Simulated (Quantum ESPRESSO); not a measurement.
Consider AlCl3 (C2/m).

```xyz
8
Lattice="2.9570 -5.1170 0.0000 2.9570 5.1170 0.0000 -1.9253 0.0000 5.8388" Properties=species:S:1:pos:R:3 pbc="T T T"
Cl    3.1546    0.0000    4.5174
Cl    0.8340    0.0000    1.3213
Cl   -0.0247   -1.8287    4.5262
Cl    4.0133   -1.8287    1.3126
Cl    4.0133    1.8287    1.3126
Cl   -0.0247    1.8287    4.5262
Al    2.9570    3.4161    0.0000
Al    2.9570   -3.4161    0.0000
```

Absorber: atom 7, with 6 Cl at 2.31 Å (octahedral, site symmetry 2). Method: Quantum ESPRESSO XSpectra, LDA, full core hole (charged cell), 8-atom cell with 5.9 Å between holes, 5×5×4 k points, dipole transitions, Lorentzian half width 0.3 eV up to 4 eV, rising linearly to 2.5 eV at 25 eV (counted from xe0, 1.8 eV below the zero used here).

**Question.** Where do the maxima of the Al L₃ edge fall?

Main maxima up to 24 eV above the zero (height): 0.1 eV (1.26), 2.1 eV (1.21), 3.2 eV (1.94), 5.3 eV (1.58) and 17.9 eV (0.93). At an L edge the dipole rule allows s and d final states: the first features are the absorber's empty s states, and d weight takes over some eV higher. The total-energy difference plus the lowest empty eigenvalue puts the zero at 76.33 eV. Two terms are added: -0.74 eV, since the hole is spin-paired here and a spin-polarised one costs that much less in the free atom (computed apart); −0.15 eV, a third of the tabulated L₂–L₃ splitting, since the scalar-relativistic hole is their mean. The photon energy is then 75.44 eV. The tabulated edge of the element is 72.5 eV. The functional and the charged cell's background leave an error of a few eV in such absolute values.

The Al L₃ spectrum (energy from the lowest empty level; intensity scaled to a mean of 1 over the first 20 eV; the points at xe0, where the cut of filled states can leave a spike, are interpolated; polarised curves are means over the symmetry-equivalent atoms):

```
E (eV)  isotropic  ε ∥ x  ε ∥ y  ε ∥ z
  -2.0       0.05   0.06   0.06   0.03
  -1.4       0.08   0.10   0.10   0.05
  -0.8       0.16   0.20   0.19   0.09
  -0.2       0.60   0.75   0.75   0.29
   0.4       0.96   1.27   1.18   0.43
   1.0       0.32   0.40   0.38   0.19
   1.6       0.49   0.57   0.57   0.34
   2.2       1.18   1.41   1.31   0.82
   2.8       1.51   1.76   1.46   1.29
   3.4       1.83   2.10   1.87   1.53
   4.0       1.14   1.28   1.17   0.96
   4.6       1.31   1.31   1.41   1.20
   5.2       1.57   1.62   1.73   1.36
   5.8       1.51   1.64   1.67   1.22
   6.4       1.31   1.46   1.49   1.00
   7.0       1.24   1.38   1.45   0.90
   7.6       1.20   1.32   1.44   0.83
   8.2       1.16   1.25   1.43   0.79
   8.8       1.10   1.18   1.38   0.75
   9.4       0.98   1.03   1.24   0.68
  10.0       0.85   0.87   1.08   0.60
  10.6       0.75   0.75   0.95   0.54
  11.2       0.69   0.70   0.87   0.51
  11.8       0.69   0.69   0.85   0.52
  12.4       0.71   0.71   0.86   0.55
  13.0       0.74   0.74   0.88   0.60
  13.6       0.78   0.77   0.92   0.65
  14.2       0.82   0.80   0.95   0.70
  14.8       0.86   0.83   0.99   0.75
  15.4       0.89   0.85   1.02   0.80
  16.0       0.91   0.85   1.04   0.84
  16.6       0.92   0.85   1.05   0.87
  17.2       0.93   0.85   1.06   0.89
  17.8       0.93   0.84   1.06   0.90
  18.4       0.93   0.84   1.05   0.91
  19.0       0.92   0.82   1.03   0.91
  19.6       0.90   0.80   1.01   0.90
  20.2       0.88   0.79   0.98   0.88
  20.8       0.86   0.77   0.95   0.87
  21.4       0.84   0.75   0.92   0.86
  22.0       0.83   0.73   0.89   0.86
  22.6       0.81   0.71   0.86   0.86
  23.2       0.80   0.70   0.84   0.85
  23.8       0.78   0.68   0.81   0.85
  24.4       0.77   0.67   0.78   0.84
  25.0       0.75   0.66   0.76   0.84
  25.6       0.75   0.66   0.74   0.84
  26.2       0.74   0.65   0.73   0.84
  26.8       0.74   0.66   0.73   0.84
  27.4       0.75   0.66   0.72   0.85
  28.0       0.75   0.67   0.72   0.86
  28.6       0.76   0.68   0.71   0.88
  29.2       0.77   0.69   0.71   0.90
  29.8       0.78   0.70   0.71   0.92
  30.4       0.79   0.72   0.71   0.94
  31.0       0.81   0.74   0.71   0.97
  31.6       0.83   0.76   0.72   1.00
```

Only the L₃ part is meant: spin–orbit coupling of the core level isn't computed and the L₂ copy isn't added. The holes are only 5.9 Å apart, so the shape is probably not converged with cell size; no larger cell was run here. The structure is a published determination, not relaxed.

What the underlying runs cost (LDA, AlCl3, 8 atoms, cutoff 46 Ry), on shared hosts:

| program | run | k-mesh | core hole | hardware | wall time |
| --- | --- | --- | --- | --- | --- |
| Quantum ESPRESSO's pw.x | SCF | 6×6×5 | – | 4 MPI ranks of Intel Xeon Platinum 8375C at 2.90GHz (Ice Lake) | 49 s |
| Quantum ESPRESSO's pw.x | SCF | 4×4×3 | FCH | 4 MPI ranks of Intel Xeon Platinum 8375C at 2.90GHz (Ice Lake) | 22 s |
| Quantum ESPRESSO's xspectra.x | a stored spectrum broadened anew | 5×5×4 | FCH | 1 thread of Intel Xeon Platinum 8375C at 2.90GHz (Ice Lake) | 16 s |

Each time is that of one step. Some steps read the files of earlier runs, which need not all be listed here.

[Banner, clock and machine lines of the logs are left out without a mark of their own.]

[Logs are printed without paths, hosts, clocks, repeated set-up lines and the standing remarks that a program may print on its own settings, such as how far it seeks lower states.]

[Hosts, paths, dates, database ids (printed as entryN), source tags and the programs' standing remarks are cut or masked in the printed files.]

[Lists of maxima count a maximum above −3 eV only where it reaches 4 % of the highest in the window and stands out from its surroundings by 2 % of it (1.5 % where it reaches 55 %); shoulders and weaker maxima are passed over, and of the rest the first, up to two pre-edge ones and the few strongest are named.]

[This study's Quantum ESPRESSO runs used version 7.5.]
